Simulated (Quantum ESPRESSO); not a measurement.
## SrO: band edges, effective masses and transport

Wanted: the gap, valleys, effective masses and constant-relaxation-time transport of SrO.

Program: Quantum ESPRESSO 7.5. Level of theory: DFT PBE, scalar-relativistic, plane waves, PseudoDojo norm-conserving pseudopotentials, table sr-pbe-0.4.1-standard. Results are calculated unless marked as measured.

The database entry behind the starting cell differs from later determinations by our own check (about 0.5 % short), so it need not match the best structure at ambient conditions.

## 1. The starting structure

Symmetry: Fm-3m, No. 225, cubic system. The conventional cell has a = 5.133 Å, b = 5.133 Å, c = 5.133 Å, α = 90.00°, β = 90.00°, γ = 90.00°. Nearest to Sr lie 6 O at 2.57 Å. O has 6 Sr at 2.57 Å nearest. Farther neighbours and most contacts between anions are not listed.

As a file:

```cif
data_structure
_symmetry_space_group_name_H-M 'P 1'
_symmetry_Int_Tables_number 1
_cell_length_a 3.6293
_cell_length_b 3.6293
_cell_length_c 3.6293
_cell_angle_alpha 60.000
_cell_angle_beta 60.000
_cell_angle_gamma 60.000
_cell_volume 33.80
loop_
_atom_site_label
_atom_site_type_symbol
_atom_site_fract_x
_atom_site_fract_y
_atom_site_fract_z
_atom_site_occupancy
Sr1 Sr 0.50000 0.50000 0.50000 1
O2 O 0.00000 0.00000 0.00000 1
```

## 2. A first look on a coarse mesh

A cheap first run: it tells metal from semiconductor and sets the mesh and the occupations of what follows.

The input, probe.in:

```
&CONTROL
  calculation = 'scf'
  prefix      = 'x'
  outdir      = './tmp'
  pseudo_dir  = './pseudo'
  tprnfor     = .true.
  tstress     = .true.
  verbosity   = 'high'
/
&SYSTEM
  ibrav       = 0
  nat         = 2
  ntyp        = 2
  ecutwfc     = 84.0
  occupations = 'smearing'
  smearing    = 'gaussian'
  degauss     = 0.01
/
&ELECTRONS
  conv_thr         = 1.0d-07
  mixing_beta      = 0.7
  electron_maxstep = 100
/
ATOMIC_SPECIES
 Sr     87.6200  Sr.upf
 O      15.9990  O.upf
CELL_PARAMETERS angstrom
     0.000000000    2.566300000    2.566300000
     2.566300000    0.000000000    2.566300000
     2.566300000    2.566300000    0.000000000
ATOMIC_POSITIONS crystal
 Sr     0.500000000   0.500000000   0.500000000
 O      0.000000000   0.000000000   0.000000000
K_POINTS automatic
 6 6 6 0 0 0
```

Run with:

```console
$ OMP_NUM_THREADS=1 mpirun -n 4 pw.x -nk 4 -in probe.in > probe.out
```

The program printed:

```text
Program PWSCF v.7.5

     This program is part of the open-source Quantum ESPRESSO suite
     for quantum simulation of materials; please cite
         "P. Giannozzi et al., J. Phys.:Condens. Matter 21 395502 (2009);
         "P. Giannozzi et al., J. Phys.:Condens. Matter 29 465901 (2017);
         "P. Giannozzi et al., J. Chem. Phys. 152 154105 (2020);
     in publications or presentations arising from this work. More details at

     Message from routine setup:
     using ibrav=0 with symmetry is DISCOURAGED, use correct ibrav instead

     G-vector sticks info
     --------------------
     sticks:   dense  smooth     PW     G-vecs:    dense   smooth      PW
     Sum        1075    1075    313                23589    23589    3839

     Using Slab Decomposition

     bravais-lattice index     =            0
     lattice parameter (alat)  =       6.8584  a.u.
     unit-cell volume          =     228.1124 (a.u.)^3
     number of atoms/cell      =            2
     number of atomic types    =            2
     number of electrons       =        16.00
     number of Kohn-Sham states=           12
     kinetic-energy cutoff     =      84.0000  Ry
     charge density cutoff     =     336.0000  Ry
     scf convergence threshold =      1.0E-07
     mixing beta               =       0.7000
     number of iterations used =            8  plain     mixing
     Exchange-correlation= PBE
                           (   1   4   3   4   0   0   0)

     celldm(1)=   6.858376  celldm(2)=   0.000000  celldm(3)=   0.000000
     celldm(4)=   0.000000  celldm(5)=   0.000000  celldm(6)=   0.000000

     crystal axes: (cart. coord. in units of alat)
               a(1) = (   0.000000   0.707107   0.707107 )
               a(2) = (   0.707107   0.000000   0.707107 )
               a(3) = (   0.707107   0.707107   0.000000 )

     reciprocal axes: (cart. coord. in units 2 pi/alat)
               b(1) = ( -0.707107  0.707107  0.707107 )
               b(2) = (  0.707107 -0.707107  0.707107 )
               b(3) = (  0.707107  0.707107 -0.707107 )

     PseudoPot. # 1 for Sr read from file:
     ./pseudo/Sr.upf
     Pseudo is Norm-conserving + core correction, Zval = 10.0
     Using radial grid of 1834 points,  6 beta functions with:
                l(1) =   0
                l(2) =   0
                l(3) =   1
                l(4) =   1
                l(5) =   2
                l(6) =   2

     PseudoPot. # 2 for O  read from file:
     ./pseudo/O.upf
     Pseudo is Norm-conserving + core correction, Zval =  6.0
     Using radial grid of  936 points,  5 beta functions with:
                l(1) =   0
                l(2) =   0
                l(3) =   1
                l(4) =   1
                l(5) =   2

     atomic species   valence    mass     pseudopotential
     Sr               10.00    87.62000     Sr( 1.00)
     O                 6.00    15.99900     O ( 1.00)

     48 Sym. Ops., with inversion, found

                                    s                        frac. trans.

      isym =  1     identity

 cryst.   s( 1) = (     1          0          0      )
                  (     0          1          0      )
                  (     0          0          1      )

 cart.    s( 1) = (  1.0000000 -0.0000000  0.0000000 )
                  ( -0.0000000  1.0000000  0.0000000 )
                  ( -0.0000000  0.0000000  1.0000000 )

      isym =  2     180 deg rotation - cart. axis [0,0,1]

 cryst.   s( 2) = (     0          1         -1      )
                  (     1          0         -1      )
                  (     0          0         -1      )

 cart.    s( 2) = ( -1.0000000  0.0000000  0.0000000 )
                  (  0.0000000 -1.0000000  0.0000000 )
                  (  0.0000000 -0.0000000  1.0000000 )

      isym =  3     180 deg rotation - cart. axis [0,1,0]

 cryst.   s( 3) = (     0         -1          1      )
                  (     0         -1          0      )
                  (     1         -1          0      )

 cart.    s( 3) = ( -1.0000000 -0.0000000 -0.0000000 )
                  (  0.0000000  1.0000000 -0.0000000 )
                  (  0.0000000  0.0000000 -1.0000000 )

      isym =  4     180 deg rotation - cart. axis [1,0,0]

 cryst.   s( 4) = (    -1          0          0      )
                  (    -1          0          1      )
                  (    -1          1          0      )

 cart.    s( 4) = (  1.0000000  0.0000000 -0.0000000 )
                  ( -0.0000000 -1.0000000 -0.0000000 )
                  ( -0.0000000 -0.0000000 -1.0000000 )

      isym =  5     180 deg rotation - cart. axis [1,1,0]

 cryst.   s( 5) = (    -1          0          1      )
[...]
cart.    s( 5) = ( -0.0000000  1.0000000 -0.0000000 )
[...]
isym =  6     180 deg rotation - cart. axis [1,-1,0]

 cryst.   s( 6) = (     0         -1          0      )
[...]
cart.    s( 6) = (  0.0000000 -1.0000000 -0.0000000 )
[...]
isym =  7      90 deg rotation - cart. axis [0,0,-1]

 cryst.   s( 7) = (     0          1          0      )
[...]
cart.    s( 7) = (  0.0000000  1.0000000  0.0000000 )
[...]
isym =  8      90 deg rotation - cart. axis [0,0,1]

 cryst.   s( 8) = (     1          0         -1      )
[...]
cart.    s( 8) = ( -0.0000000 -1.0000000  0.0000000 )
[...]
isym =  9     180 deg rotation - cart. axis [1,0,1]

 cryst.   s( 9) = (    -1          1          0      )
[...]
cart.    s( 9) = (  0.0000000  0.0000000  1.0000000 )
[...]
isym = 10     180 deg rotation - cart. axis [-1,0,1]

 cryst.   s(10) = (     0          0         -1      )
[...]
cart.    s(10) = ( -0.0000000  0.0000000 -1.0000000 )
[...]
isym = 11      90 deg rotation - cart. axis [0,1,0]

 cryst.   s(11) = (     0          0          1      )
[...]
cart.    s(11) = ( -0.0000000 -0.0000000  1.0000000 )
[...]
isym = 12      90 deg rotation - cart. axis [0,-1,0]

 cryst.   s(12) = (     1         -1          0      )
[...]
cart.    s(12) = (  0.0000000 -0.0000000 -1.0000000 )
[...]
isym = 13     180 deg rotation - cart. axis [0,1,1]

 cryst.   s(13) = (     1          0          0      )
[...]
cart.    s(13) = ( -1.0000000  0.0000000 -0.0000000 )
[...]
isym = 14     180 deg rotation - cart. axis [0,1,-1]

[...]
14.7066  16.5686  17.0263  17.0263

     occupation numbers
     1.0000   1.0000   1.0000   1.0000   1.0000   1.0000   1.0000   1.0000
     0.0000   0.0000   0.0000   0.0000

          k = 0.2357 0.0000-0.0000 (  2962 PWs)   bands (ev):

   -24.1595  -7.4911  -5.9284  -5.9284  -5.3210   7.0399   7.9970   7.9970
    13.2919  13.3134  15.4948  15.4948

     occupation numbers
     1.0000   1.0000   1.0000   1.0000   1.0000   1.0000   1.0000   1.0000
     0.0000   0.0000   0.0000   0.0000

          k = 0.3536 0.1179-0.1179 (  2950 PWs)   bands (ev):

   -24.1014  -7.9087  -5.9962  -5.9909  -5.1248   6.6559   7.5392   7.6895
    13.1367  14.7425  16.5566  16.7119

     occupation numbers
     1.0000   1.0000   1.0000   1.0000   1.0000   1.0000   1.0000   1.0000
     0.0000   0.0000   0.0000   0.0000

          k =-0.2357-0.4714 0.4714 (  2965 PWs)   bands (ev):

   -24.0539  -8.2354  -6.1050  -5.9914  -4.9333   6.4236   7.1696   7.2318
    14.1258  15.5475  17.4081  17.5649

     occupation numbers
     1.0000   1.0000   1.0000   1.0000   1.0000   1.0000   1.0000   1.0000
     0.0000   0.0000   0.0000   0.0000

          k =-0.1179-0.3536 0.3536 (  2972 PWs)   bands (ev):

   -24.0655  -8.2056  -6.1615  -5.9187  -4.8656   6.3311   7.0568   7.4662
    14.4361  15.3092  16.5746  17.1490

     occupation numbers
     1.0000   1.0000   1.0000   1.0000   1.0000   1.0000   1.0000   1.0000
     0.0000   0.0000   0.0000   0.0000

          k = 0.0000-0.2357 0.2357 (  2950 PWs)   bands (ev):

[...]
occupation numbers
[...]
k = 0.4714 0.0000-0.0000 (  2950 PWs)   bands (ev):

[...]
occupation numbers
[...]
k =-0.1179-0.5893 0.5893 (  2965 PWs)   bands (ev):

[...]
occupation numbers
[...]
k =-0.0000-0.4714 0.4714 (  2970 PWs)   bands (ev):

[...]
occupation numbers
[...]
k =-0.7071 0.0000 0.0000 (  2954 PWs)   bands (ev):

   -24.0231  -6.9086  -6.8102  -6.2067  -6.2067   7.6984   8.0207   8.0207
    11.4138  15.9951  18.3717  18.4765

     occupation numbers
     1.0000   1.0000   1.0000   1.0000   1.0000   1.0000   1.0000   1.0000
     0.0000   0.0000   0.0000   0.0000

          k =-0.2357-0.4714 0.7071 (  2966 PWs)   bands (ev):

   -24.0553  -7.9360  -6.2586  -6.0871  -5.1772   6.7803   7.2841   7.7555
    13.1951  15.3891  16.9866  17.5984

     occupation numbers
     1.0000   1.0000   1.0000   1.0000   1.0000   1.0000   1.0000   1.0000
     0.0000   0.0000   0.0000   0.0000

          k =-0.1179-0.3536 0.5893 (  2972 PWs)   bands (ev):

   -24.0321  -7.9235  -6.3759  -6.2287  -5.1469   6.7866   7.4461   7.5102
    14.3520  14.4772  17.1732  18.2777

     occupation numbers
     1.0000   1.0000   1.0000   1.0000   1.0000   1.0000   1.0000   1.0000
     0.0000   0.0000   0.0000   0.0000

          k =-0.7071 0.2357 0.0000 (  2982 PWs)   bands (ev):

   -24.0218  -7.4951  -6.6663  -6.3649  -5.4352   7.2256   7.6672   7.7806
    12.7890  15.7237  16.6518  19.1955

     occupation numbers
     1.0000   1.0000   1.0000   1.0000   1.0000   1.0000   1.0000   1.0000
     0.0000   0.0000   0.0000   0.0000

     the Fermi energy is     9.0255 ev

!    total energy              =    -101.78262454 Ry
     estimated scf accuracy    <       0.00000004 Ry
     smearing contrib. (-TS)   =      -0.00000000 Ry
     internal energy E=F+TS    =    -101.78262454 Ry

     The total energy is F=E-TS. E is the sum of the following terms:
     one-electron contribution =     -15.31961166 Ry
     hartree contribution      =      16.60516073 Ry
     xc contribution           =     -25.29799234 Ry
     ewald contribution        =     -77.77018127 Ry

     convergence has been achieved in   8 iterations

     Forces acting on atoms (cartesian axes, Ry/au):

     atom    1 type  1   force =     0.00000000   -0.00000000   -0.00000000
     atom    2 type  2   force =    -0.00000000    0.00000000    0.00000000
     The non-local contrib.  to forces
     atom    1 type  1   force =     0.00000000    0.00000000   -0.00000000
     atom    2 type  2   force =     0.00000000   -0.00000000   -0.00000000
     The ionic contribution  to forces
     atom    1 type  1   force =     0.00000000   -0.00000000    0.00000000
     atom    2 type  2   force =     0.00000000    0.00000000    0.00000000
     The local contribution  to forces
     atom    1 type  1   force =    -0.00000000   -0.00000000   -0.00000000
     atom    2 type  2   force =     0.00000000   -0.00000000   -0.00000000
     The core correction contribution to forces
     atom    1 type  1   force =    -0.00000000    0.00000000   -0.00000000
     atom    2 type  2   force =     0.00000000    0.00000000   -0.00000000
     The Hubbard contrib.    to forces
     atom    1 type  1   force =     0.00000000    0.00000000    0.00000000
     atom    2 type  2   force =     0.00000000    0.00000000    0.00000000
     The SCF correction term to forces
     atom    1 type  1   force =    -0.00000000   -0.00000000    0.00000000
     atom    2 type  2   force =     0.00000000   -0.00000000   -0.00000000

     Total force =     0.000000     Total SCF correction =     0.000000

     Computing stress (Cartesian axis) and pressure

          total   stress  (Ry/bohr**3)                   (kbar)     P=       30.74
   0.00020897  -0.00000000  -0.00000000           30.74       -0.00       -0.00
  -0.00000000   0.00020897  -0.00000000           -0.00       30.74       -0.00
  -0.00000000  -0.00000000   0.00020897           -0.00       -0.00       30.74

     kinetic stress (kbar)  17469.31     -0.00      0.00
                               -0.00  17469.31      0.00
                               -0.00      0.00  17469.31

     local   stress (kbar)  -6377.05     -0.00      0.00
                               -0.00  -6377.05     -0.00
                                0.00     -0.00  -6377.05

     nonloc. stress (kbar)   6363.00     -0.00      0.00
                               -0.00   6363.00     -0.00
                                0.00     -0.00   6363.00

     hartree stress (kbar)   3569.44      0.00      0.00
                                0.00   3569.44      0.00
                                0.00      0.00   3569.44

     exc-cor stress (kbar)   1952.96      0.00      0.00
                                0.00   1952.96     -0.00
                                0.00     -0.00   1952.96

     corecor stress (kbar)  -6229.45     -0.00      0.00
                               -0.00  -6229.45      0.00
                                0.00      0.00  -6229.45

     ewald   stress (kbar) -16717.47      0.00     -0.00
                                0.00 -16717.47      0.00
                               -0.00      0.00 -16717.47

     hubbard stress (kbar)      0.00      0.00      0.00
                                0.00      0.00      0.00
                                0.00      0.00      0.00

     DFT-D   stress (kbar)      0.00      0.00      0.00
[...]
XDM     stress (kbar)      0.00      0.00      0.00
[...]
dft-nl  stress (kbar)      0.00      0.00      0.00
                                0.00      0.00      0.00
                                0.00      0.00      0.00

     TS-vdW  stress (kbar)      0.00      0.00      0.00
                                0.00      0.00      0.00
                                0.00      0.00      0.00

     MDB     stress (kbar)      0.00      0.00      0.00
                                0.00      0.00      0.00
                                0.00      0.00      0.00

     3D-RISM stress (kbar)      0.00      0.00      0.00
                                0.00      0.00      0.00
                                0.00      0.00      0.00

     Writing all to output data dir ./tmp/x.save/ :
     XML data file, charge density, pseudopotentials, collected wavefunctions

   JOB DONE.
```

It took 2.5 s on 4 MPI ranks of Intel Xeon 6975P-C (Granite Rapids), shared host; peak memory 0.08 GiB.

A gap read on the k-mesh alone can miss the band edges.

Numbers from this step:

| Quantity | Value |
| --- | --- |
| free energy | -1384.8232 eV |
| energy per atom | -692.4116 eV |
| volume per atom | 16.90 Å³ |
| pressure | 3.074 GPa |
| gap on the ground-state mesh | 3.319 eV |

The cell starts compressed (3.1 GPa), and the mesh shows a gap of 3.32 eV.

(Part 1 of 4 ends here.)

[Launcher and loader lines and one remark on files are left out of these logs.]

[Logs are printed without paths, hosts, clocks, repeated set-up lines and the standing remarks that a program may print on its own settings, such as how far it seeks lower states.]

[Hosts, paths, dates, database ids (printed as entryN), source tags and the programs' standing remarks are cut or masked in the printed files.]
